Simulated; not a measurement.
**Eu2TiO4: parallel and opposed starts**

Wanted: the moments of Eu2TiO4 and the energy of each order that was tried.

Calculated with an electronic-structure code; PBEsol with U = 6 eV on Eu f and U = 3 eV on Ti d; plane-wave spin-polarised DFT, collinear, default PAW files, self-consistent single point.

### 1. The structure

It takes space group I4/mmm (No. 139, tetragonal). Conventional cell: a = 3.889 Å, b = 3.889 Å, c = 12.357 Å, α = 90.00°, β = 90.00°, γ = 90.00°. Eu has 9 O at 2.38 to 2.76 Å nearest. Nearest to Ti lie 6 O at 1.94 to 2.01 Å. O has 1 Ti at 2.01 Å and 5 Eu at 2.38 to 2.76 Å nearest. O has 2 Ti at 1.94 Å and 4 Eu at 2.64 Å nearest. Farther neighbours and most contacts between anions are not listed.

### 2. Run 1 (ferro +++)

The first start has every moment pointing the same way.

Input file input.yaml:

```yaml
crystal:
  lattice:
    - [-1.94444477, 1.94444477, 6.1783365802]
    - [1.94444477, -1.94444477, 6.1783365802]
    - [1.94444477, 1.94444477, -6.1783365802]
  atoms:
    - { symbol: Eu, position: [0.35580794, 0.35580794, 0.0], spin: 7.0 }
    - { symbol: Eu, position: [0.64419206, 0.64419206, 0.0], spin: 7.0 }
    - { symbol: Ti, position: [0.0, 0.0, 0.0], spin: 1.0 }
    - { symbol: O, position: [0.16300337, 0.16300337, 0.0] }
    - { symbol: O, position: [0.83699664, 0.83699664, 0.0] }
    - { symbol: O, position: [0.5, 0.0, 0.5] }
    - { symbol: O, position: [0.0, 0.5, 0.5] }
magnetization:
  spin_polarized: true
kpoints:
  mp_grid: { grid: [12, 12, 12] }
hamiltonian:
  xc: pbesol
  hubbard:
    sites:
      - { species: Eu, l: f, u_eff: 6.0 }
      - { species: Ti, l: d, u_eff: 3.0 }
    projectors: ortho-atomic
scf:
  occupations: { method: fermi_dirac, width: 0.05 }
checkpoint:
  write: ground.run
  compress: false
  write_wavefunctions: false
  write_every: 100000
```

Launch:

```sh
dft run input.yaml --threads 4 --pin off --max-ram 8192MiB --backend cpu --events-out ev --progress --plain --runs-dir out
```

Numbers of over 12 decimals in the logs are rounded to 6 here.

What it wrote:

```text
basis.fft_grid_basis auto: the FFT boxes are laid along the combinations [[1, 0, 1], [0, 1, 1], [0, 0, 1]] of the cell's own vectors, 3.889, 3.889 and 6.763 Å long. The dense box has 27×27×48 points. Along the cell's own vectors, as sized, it would have 48×48×48, 3.16 times as many. Of the 16 symmetry operations that the crystal satisfies within crystal.symmetry.tolerance (time reversal apart; of a slab, those that k [...]
Engine: dft, aarch64-unknown-linux-gnu
Pseudopotentials: kind: paw
Pseudopotential: Eu, paw, valence charge 17, recommended cutoff 420 eV (normal), Eu.paw
Pseudopotential: Ti, paw, valence charge 12, recommended cutoff 420 eV (normal), Ti.paw
Pseudopotential: O, paw, valence charge 6, recommended cutoff 420 eV (normal), O.paw
Functional definition: PBEsol
  exchange = pbesol_x
  correlation = pbesol_c
Crystal: 7 atoms, lattice volume = 93.438 Å³
Basis set: ecut = 420 eV, 1889 PW (Γ), FFT grids on a1+a3, a2+a3, a3
Bands: 51, of which v1, the nominal top of the filled ones, is band 35 counted from 1 (34 counted from 0)
Symmetry: 16 space group operations
Space group: I4/mmm (ITA 139), of the structure as read, at distance tolerance 4.5e-5 Å
Magnetic group: BNS 139.531 (UNI 1191), of the structure as read, at distance tolerance 4.5e-5 Å
k-points: 163 of 1728
Non-local potential: Eu, projectors of the file, l = 0: 3, l = 1: 2, l = 2: 2, l = 3: 3
Non-local potential: Ti, projectors of the file, l = 0: 3, l = 1: 2, l = 2: 3, l = 3: 1
Non-local potential: O, projectors of the file, l = 0: 2, l = 1: 2, l = 2: 1
PAW form: soft (Blöchl's): semilocal exchange-correlation on the pseudo side does not see the compensation charge
PAW frozen core: Eu, regenerated for the run's functional, and the local potential with it (the file was generated under x = pbe(κ = 0.804, μ = 0.219515), c = pbe(β = 0.066725))
PAW frozen core: Ti, regenerated for the run's functional, and the local potential with it (the file was generated under x = pbe(κ = 0.804, μ = 0.219515), c = pbe(β = 0.066725))
PAW frozen core: O, regenerated for the run's functional, and the local potential with it (the file was generated under x = pbe(κ = 0.804, μ = 0.219515), c = pbe(β = 0.066725))
PAW one-centre angular grid: Eu, 590 points (default); XC on 64 Gauss nodes
PAW one-centre angular grid: Ti, 590 points (default); XC on 64 Gauss nodes
PAW one-centre angular grid: O, 110 points (default); XC on 64 Gauss nodes
Initial density: superposition of atomic densities (chi_scale 0.1, normalization cell, long waves kept (reshape's long-wave potential 0.28 eV rms))
Starting moments: Σ|m| = 15 μB on 3 of 7 sites
Initial wavefunctions: pseudopotential atomic-orbital guess
Functional: x = pbesol(κ = 0.804, μ = 0.123457), c = pbesol(β = 0.046)
SCF iter   1: F=—  HF=-22052.567055 eV  |F-HF|=—  |Δ(HF+E_count)|=         —  Δρ=2.49e-1 (↑2.49e-1 ↓2.34e-1)  dr2=2.16e1  dr2_m=4.82e1  M=13.968 μB ∫|m|=14.780 μB  β_m=0.30  ethr=3.10e-3  ⟨swp⟩=6.0  Hψ=61346  notcnv=0  defer=8
preconditioner: auto → Kerker (q_TF=auto, 2.600 Å⁻¹)  [metal: Δε(μ)=0.007 eV  Ē_g=13.508 eV  σ=0.050 eV  W_gap=0.04  n_scr=32 (ndim 8)  ℏωp=29.3 eV  f_vac=0.000  D(μ)=5.64/eV (n_scr^D=54)]
spin=Collinear: Kerker preconditioning applied to the charge; magnetization (m = ρ↑ − ρ↓) channel mixes plain (no charge-response kernel on spin).
SCF iter   2: F=—  HF=-22053.493440 eV  |F-HF|=—  |Δ(HF+E_count)|=   9.26e-1  Δρ=2.17e-1 (↑2.17e-1 ↓1.64e-1)  dr2=7.08e0  dr2_m=3.05e1  M=14.000 μB ∫|m|=14.836 μB  β_m=0.30  ethr=3.10e-3  ⟨swp⟩=3.2  Hψ=34997  notcnv=0  defer=1315
SCF iter   3: F=—  HF=-22053.876377 eV  |F-HF|=—  |Δ(HF+E_count)|=   3.83e-1  Δρ=1.23e-1 (↑1.23e-1 ↓1.18e-1)  dr2=4.54e0  dr2_m=1.22e1  M=14.000 μB ∫|m|=14.741 μB  β_m=0.30  ethr=3.10e-3  ⟨swp⟩=4.3  Hψ=43663  notcnv=0  defer=1477
SCF iter   4: F=—  HF=-22053.938152 eV  |F-HF|=—  |Δ(HF+E_count)|=   6.18e-2  Δρ=8.96e-2 (↑8.50e-2 ↓8.96e-2)  dr2=1.09e0  dr2_m=6.40e0  M=14.000 μB ∫|m|=14.692 μB  β_m=0.30  ethr=3.10e-3  ⟨swp⟩=4.4  Hψ=32526  notcnv=0  defer=1484
SCF iter   5: F=—  HF=-22054.103037 eV  |F-HF|=—  |Δ(HF+E_count)|=   1.65e-1  Δρ=7.57e-2 (↑7.57e-2 ↓6.53e-2)  dr2=3.73e-1  dr2_m=4.22e0  M=14.000 μB ∫|m|=14.643 μB  β_m=0.30  ethr=1.55e-3  ⟨swp⟩=4.6  Hψ=34691  notcnv=0  defer=1497
SCF iter   6: F=—  HF=-22054.252020 eV  |F-HF|=—  |Δ(HF+E_count)|=   1.49e-1  Δρ=4.78e-2 (↑4.78e-2 ↓4.72e-2)  dr2=1.02e-1  dr2_m=1.91e0  M=14.000 μB ∫|m|=14.579 μB  β_m=0.30  ethr=5.33e-4  ⟨swp⟩=4.3  Hψ=30971  notcnv=0  defer=1628
SCF iter   7: F=—  HF=-22054.370406 eV  |F-HF|=—  |Δ(HF+E_count)|=   1.18e-1  Δρ=3.40e-2 (↑2.63e-2 ↓3.40e-2)  dr2=1.41e-1  dr2_m=7.67e-1  M=14.000 μB ∫|m|=14.527 μB  β_m=0.30  ethr=1.46e-4  ⟨swp⟩=4.7  Hψ=34285  notcnv=0  defer=1643
SCF iter   8: F=—  HF=-22054.395181 eV  |F-HF|=—  |Δ(HF+E_count)|=   2.48e-2  Δρ=2.40e-2 (↑2.39e-2 ↓2.40e-2)  dr2=7.33e-3  dr2_m=4.89e-1  M=14.000 μB ∫|m|=14.495 μB  β_m=0.30  ethr=1.46e-4  ⟨swp⟩=3.2  Hψ=24893  notcnv=0  defer=1535
Mixer restart at iter 8: flushing history
spin-set hold released at iteration 8 (site moments contracting): the magnetisation degrees of freedom join the quasi-Newton model from the next iteration; the mixer history was flushed
SCF iter   9: F=—  HF=-22054.425999 eV  |F-HF|=—  |Δ(HF+E_count)|=   3.08e-2  Δρ=1.81e-2 (↑1.81e-2 ↓1.69e-2)  dr2=4.18e-3  dr2_m=2.61e-1  M=14.000 μB ∫|m|=14.463 μB  β_m=0.65  ethr=1.05e-5  ⟨swp⟩=2.6  Hψ=26161  notcnv=0  defer=1535
SCF iter  10: F=—  HF=-22054.467676 eV  |F-HF|=—  |Δ(HF+E_count)|=   4.17e-2  Δρ=3.13e-3 (↑3.13e-3 ↓2.03e-3)  dr2=7.75e-3  dr2_m=3.77e-3  M=14.000 μB ∫|m|=14.342 μB  β_m=0.55  ethr=5.97e-6  ⟨swp⟩=3.4  Hψ=32455  notcnv=0  defer=1535
SCF iter  11: F=—  HF=-22054.464615 eV  |F-HF|=—  |Δ(HF+E_count)|=   3.06e-3  Δρ=1.12e-3 (↑1.12e-3 ↓8.98e-4)  dr2=9.37e-4  dr2_m=7.55e-4  M=14.000 μB ∫|m|=14.341 μB  β_m=0.73  ethr=5.97e-6  ⟨swp⟩=2.7  Hψ=30967  notcnv=0  defer=1516
SCF iter  12: F=—  HF=-22054.464991 eV  |F-HF|=—  |Δ(HF+E_count)|=   3.77e-4  Δρ=4.95e-4 (↑4.95e-4 ↓3.62e-4)  dr2=1.86e-4  dr2_m=1.37e-4  M=14.000 μB ∫|m|=14.317 μB  β_m=0.87  ethr=1.34e-6  ⟨swp⟩=2.3  Hψ=25317  notcnv=0  defer=1516
SCF iter  13: F=—  HF=-22054.465107 eV  |F-HF|=—  |Δ(HF+E_count)|=   1.15e-4  Δρ=2.15e-4 (↑1.61e-4 ↓2.15e-4)  dr2=1.30e-4  dr2_m=4.62e-6  M=14.000 μB ∫|m|=14.302 μB  β_m=0.71  ethr=2.66e-7  ⟨swp⟩=2.0  Hψ=26326  notcnv=0  defer=1514
SCF iter  14: F=—  HF=-22054.465082 eV  |F-HF|=—  |Δ(HF+E_count)|=   2.42e-5  Δρ=6.49e-5 (↑6.49e-5 ↓3.27e-5)  dr2=1.53e-5  dr2_m=5.43e-7  M=14.000 μB ∫|m|=14.300 μB  β_m=0.86  ethr=1.86e-7  ⟨swp⟩=2.3  Hψ=24396  notcnv=0  defer=1514
SCF iter  15: F=—  HF=-22054.465080 eV  |F-HF|=—  |Δ(HF+E_count)|=   1.94e-6  Δρ=2.19e-5 (↑2.19e-5 ↓2.08e-5)  dr2=3.88e-6  dr2_m=9.03e-9  M=14.000 μB ∫|m|=14.299 μB  β_m=0.87  ethr=2.19e-8  ⟨swp⟩=2.4  Hψ=24404  notcnv=0  defer=1511
SCF iter  16: F=—  HF=-22054.465080 eV  |F-HF|=—  |Δ(HF+E_count)|=   3.74e-7  Δρ=1.07e-5 (↑8.34e-6 ↓1.07e-5)  dr2=1.35e-6  dr2_m=1.20e-8  M=14.000 μB ∫|m|=14.299 μB  β_m=0.93  ethr=5.54e-9  ⟨swp⟩=2.5  Hψ=23781  notcnv=0  defer=1511
SCF iter  17: F=—  HF=-22054.465080 eV  |F-HF|=—  |Δ(HF+E_count)|=   2.30e-7  Δρ=7.19e-6 (↑7.19e-6 ↓4.26e-6)  dr2=1.28e-7  dr2_m=6.26e-9  M=14.000 μB ∫|m|=14.299 μB  β_m=0.93  ethr=1.93e-9  ⟨swp⟩=2.4  Hψ=23920  notcnv=0  defer=1511
SCF iter  18: F=-22054.465080 eV  HF=-22054.465080 eV  |F-HF|=4.10e-8  |Δ(HF+E_count)|=   1.56e-9  Δρ=4.50e-6 (↑4.50e-6 ↓3.03e-6)  dr2=4.75e-8  dr2_m=2.09e-9  M=14.000 μB ∫|m|=14.299 μB  ethr=1.43e-10  ⟨swp⟩=15.1  Hψ=74141  notcnv=0
SCF 1 converged in 18 iterations: F = -22054.465080 eV  dr2 = 4.75e-8
  greatest PAW one-centre occupation: 1.000 electrons in one spin orbital (limit 2), on the Eu atom at site 1 (counted from 0), in its partial waves of l = 0
SCF converged after 18 iterations
Magnetization: 13.9998 μB (41.9999 up, 28.0001 down)
Absolute magnetization: 14.2994 μB (∫|ρ↑−ρ↓|, with the PAW one-centre terms)
Spin contamination: 0.0170 ħ² per cell (⟨S²⟩ above its minimum at these occupations)
Per-site moments (μB) at R_I (Å): [(6.666500, 0.982750), (6.666500, 0.982750), (0.057211, 0.802083467625), (-0.049020, 0.830849), (-0.049020, 0.830849), (-0.024630, 0.802083467625), (-0.024630, 0.802083467625)]
Free energy (F): -22054.465080 eV
Harris-Foulkes:  -22054.465080 eV  (|F-HF|=4.10e-8)
Internal energy: -22054.464923 eV  (E = F + TS)
E sigma→0 (E₀):  -22054.465001 eV
Entropy (-TS):   -0.000157 eV (-0.022 meV/atom)
Fermi energy:    13.156046 eV
--- Per-component energies (eV) ---
  E_band       = -23.238664
  E_kinetic    = 1676.519364
  E_local      = -5405.157085  (includes V_loc(G=0)·N_el)
  E_nonlocal   = 1162.659102
  E_hartree    = 2126.214601
  E_xc         = -743.678400
  E_vxc        = -905.318863  (∫ρ·V_xc dr)
  E_hubbard    = 3.113778  (on-site DFT+U / exact-exchange correction)
  E_vhub       = -38.868250  (the Hubbard potential's part of the band-sum identity)
  E_paw        = -14210.620861  (= ΣΔE_a)
  E_vpaw       = -765.514571  (= ΣTr[D̂ρ^β])
  E_aug_tail   = 0.009891  (compensation charges beyond the density's cutoff)
  E_ewald      = -6664.979513
  E_core_change = 1.454198  (= ΣΔE_core)
  E_smearing   = -0.000157  (= −TS)
  E_closure    = 0.000000  (closes the sum)
  Σ components = -22054.465080   (vs F -22054.465080, Δ=0.00e0)
Occupation matrices written to <dir>
```

Run time: 53 s. Hardware: 4 threads of Arm Neoverse V1, shared host; peak memory 1.5 GiB.

Site moment by atom:

```csv
atom,site moment (μB)
Eu1,6.67
Eu2,6.67
Ti3,0.06
O4,-0.05
O5,-0.05
O6,-0.02
O7,-0.02
```

The run ends ferromagnetic, with moments up to 6.67 μB; some typed moments fell under 0.15 μB.

### 3. Order 2, typed as ferri ++−

Now an order with opposed moments, at the same cutoff and smearing.

To compare like with like, the orbital state of the lowest run so far is carried over.

Input file input.yaml:

```yaml
crystal:
  lattice:
    - [-1.94444477, 1.94444477, 6.1783365802]
    - [1.94444477, -1.94444477, 6.1783365802]
    - [1.94444477, 1.94444477, -6.1783365802]
  atoms:
    - { symbol: Eu, position: [0.35580794, 0.35580794, 0.0], spin: 7.0 }
    - { symbol: Eu, position: [0.64419206, 0.64419206, 0.0], spin: 7.0 }
    - { symbol: Ti, position: [0.0, 0.0, 0.0], spin: -1.0 }
    - { symbol: O, position: [0.16300337, 0.16300337, 0.0] }
    - { symbol: O, position: [0.83699664, 0.83699664, 0.0] }
    - { symbol: O, position: [0.5, 0.0, 0.5] }
    - { symbol: O, position: [0.0, 0.5, 0.5] }
magnetization:
  spin_polarized: true
kpoints:
  mp_grid: { grid: [12, 12, 12] }
hamiltonian:
  xc: pbesol
  hubbard:
    occupation_matrices:
      a0_more:
        matrix:
          - [0.9871, 0.0, 0.0, 0.0, 0.0, 0.0, 0.0]
          - [0.0, 0.9937, 0.0, 0.0, 0.0, -0.0011, 0.0]
          - [0.0, 0.0, 0.9937, 0.0, 0.0, 0.0, 0.0011]
          - [0.0, 0.0, 0.0, 0.9936, 0.0, 0.0, 0.0]
          - [0.0, 0.0, 0.0, 0.0, 0.9763, 0.0, 0.0]
          - [0.0, -0.0011, 0.0, 0.0, 0.0, 0.9925, 0.0]
          - [0.0, 0.0, 0.0011, 0.0, 0.0, 0.0, 0.9925]
      a0_less:
        matrix:
          - [0.0042, 0.0, 0.0, 0.0, 0.0, 0.0, 0.0]
          - [0.0, 0.0036, 0.0, 0.0, 0.0, 0.001, 0.0]
          - [0.0, 0.0, 0.0036, 0.0, 0.0, 0.0, -0.001]
          - [0.0, 0.0, 0.0, 0.0033, 0.0, 0.0, 0.0]
          - [0.0, 0.0, 0.0, 0.0, 0.002, 0.0, 0.0]
          - [0.0, 0.001, 0.0, 0.0, 0.0, 0.0027, 0.0]
          - [0.0, 0.0, -0.001, 0.0, 0.0, 0.0, 0.0027]
      a1_more:
        matrix:
          - [0.9871, 0.0, 0.0, 0.0, 0.0, 0.0, 0.0]
          - [0.0, 0.9937, 0.0, 0.0, 0.0, -0.0011, 0.0]
          - [0.0, 0.0, 0.9937, 0.0, 0.0, 0.0, 0.0011]
          - [0.0, 0.0, 0.0, 0.9936, 0.0, 0.0, 0.0]
          - [0.0, 0.0, 0.0, 0.0, 0.9763, 0.0, 0.0]
          - [0.0, -0.0011, 0.0, 0.0, 0.0, 0.9925, 0.0]
          - [0.0, 0.0, 0.0011, 0.0, 0.0, 0.0, 0.9925]
      a1_less:
        matrix:
          - [0.0042, 0.0, 0.0, 0.0, 0.0, 0.0, 0.0]
          - [0.0, 0.0036, 0.0, 0.0, 0.0, 0.001, 0.0]
          - [0.0, 0.0, 0.0036, 0.0, 0.0, 0.0, -0.001]
          - [0.0, 0.0, 0.0, 0.0033, 0.0, 0.0, 0.0]
          - [0.0, 0.0, 0.0, 0.0, 0.002, 0.0, 0.0]
          - [0.0, 0.001, 0.0, 0.0, 0.0, 0.0027, 0.0]
          - [0.0, 0.0, -0.001, 0.0, 0.0, 0.0, 0.0027]
      a2_more:
        matrix:
          - [0.3086, 0.0, 0.0, 0.0, 0.0]
          - [0.0, 0.1922, 0.0, 0.0, 0.0]
          - [0.0, 0.0, 0.1922, 0.0, 0.0]
          - [0.0, 0.0, 0.0, 0.2918, 0.0]
          - [0.0, 0.0, 0.0, 0.0, 0.1936]
      a2_less:
        matrix:
          - [0.3056, 0.0, 0.0, 0.0, 0.0]
          - [0.0, 0.1654, 0.0, 0.0, 0.0]
          - [0.0, 0.0, 0.1654, 0.0, 0.0]
          - [0.0, 0.0, 0.0, 0.2881, 0.0]
          - [0.0, 0.0, 0.0, 0.0, 0.1583]
    sites:
      - { site: 0, l: f, u_eff: 6.0, starting_ns: [{ spin: up, occupation_matrix: a0_more }, { spin: down, occupation_matrix: a0_less }] }
      - { site: 1, l: f, u_eff: 6.0, starting_ns: [{ spin: up, occupation_matrix: a1_more }, { spin: down, occupation_matrix: a1_less }] }
      - { site: 2, l: d, u_eff: 3.0, starting_ns: [{ spin: up, occupation_matrix: a2_less }, { spin: down, occupation_matrix: a2_more }] }
    projectors: ortho-atomic
scf:
  occupations: { method: fermi_dirac, width: 0.05 }
  lower_state_search: "off"
checkpoint:
  write: ground.run
  compress: false
  write_wavefunctions: false
  write_every: 100000
```

What it wrote:

```text
[...]
Crystal: 7 atoms, lattice volume = 93.438 Å³
Basis set: ecut = 420 eV, 1889 PW (Γ), FFT grids on a1+a3, a2+a3, a3
Bands: 51, of which v1, the nominal top of the filled ones, is band 35 counted from 1 (34 counted from 0)
Symmetry: 16 space group operations
[...]
k-points: 163 of 1728
[...]
Starting moments: Σ|m| = 15 μB on 3 of 7 sites
[...]
SCF iter   1: F=—  HF=-22052.584763 eV  |F-HF|=—  |Δ(HF+E_count)|=         —  Δρ=2.80e-1 (↑2.80e-1 ↓2.31e-1)  dr2=1.58e1  dr2_m=5.45e1  M=13.565 μB ∫|m|=14.324 μB  β_m=0.30  ethr=3.10e-3  ⟨swp⟩=6.1  Hψ=61187  notcnv=0  defer=9
[...]
SCF iter  17: F=-22054.465080 eV  HF=-22054.465080 eV  |F-HF|=1.09e-8  |Δ(HF+E_count)|=   2.82e-8  Δρ=4.71e-6 (↑1.98e-6 ↓4.71e-6)  dr2=2.59e-8  dr2_m=4.71e-9  M=14.000 μB ∫|m|=14.299 μB  ethr=1.43e-10  ⟨swp⟩=15.4  Hψ=78775  notcnv=0
SCF 1 converged in 17 iterations: F = -22054.465080 eV  dr2 = 2.59e-8
[...]
SCF converged after 17 iterations
Magnetization: 13.9998 μB (41.9999 up, 28.0001 down)
Absolute magnetization: 14.2995 μB (∫|ρ↑−ρ↓|, with the PAW one-centre terms)
[...]
Per-site moments (μB) at R_I (Å): [(6.666510, 0.982750), (6.666510, 0.982750), (0.057212, 0.802083467625), (-0.049032, 0.830849), (-0.049032, 0.830849), (-0.024642, 0.802083467625), (-0.024642, 0.802083467625)]
Free energy (F): -22054.465080 eV
[...]
Internal energy: -22054.464923 eV  (E = F + TS)
E sigma→0 (E₀):  -22054.465001 eV
Entropy (-TS):   -0.000157 eV (-0.022 meV/atom)
Fermi energy:    13.155987 eV
[...]
--- Specified on-site occupations, and those of the state reported ---
  electrons in the specified blocks: 16.1642 specified, 16.1625 found
  site 2 (l=d) ↓: largest change of an orbital's occupation 0.0353; electrons 1.1784 specified, 1.0828 found; spectral distance 0.0518
  site 2 (l=d) ↑: largest change of an orbital's occupation 0.0353; electrons 1.0828 specified, 1.1784 found; spectral distance 0.0518
  site 1 (l=f) ↓: largest change of an orbital's occupation 0.0003; electrons 0.0221 specified, 0.0212 found; spectral distance 0.0005
[...]
site 0 (l=f) ↑: largest change of an orbital's occupation 0.0001; electrons 6.9294 specified, 6.9295 found; spectral distance 0.0001
[...]
Occupation matrices written to <dir>
```

The job ended after 49 s (4 threads; peak memory 1.5 GiB; 3 min of CPU time).

Site moment by atom:

```csv
atom,site moment (μB)
Eu1,6.67
Eu2,6.67
Ti3,0.06
O4,-0.05
O5,-0.05
O6,-0.02
O7,-0.02
```

The run ends ferromagnetic, with moments up to 6.67 μB; some typed moments fell under 0.15 μB.

(Continued in part 2 of 2.)

[Logs and program files are shortened in this print: banners, set-up blocks, solver, clock and traceback lines can be left out without a mark of their own.]

[Logs are printed without paths, hosts, clocks, repeated set-up lines and the standing remarks that a program may print on its own settings, such as how far it seeks lower states.]

[Hosts, paths, dates, database ids (printed as entryN), source tags and the programs' standing remarks are cut or masked in the printed files.]

[Where a cell is said to come from a database of computed structures, the database is the Materials Project.]
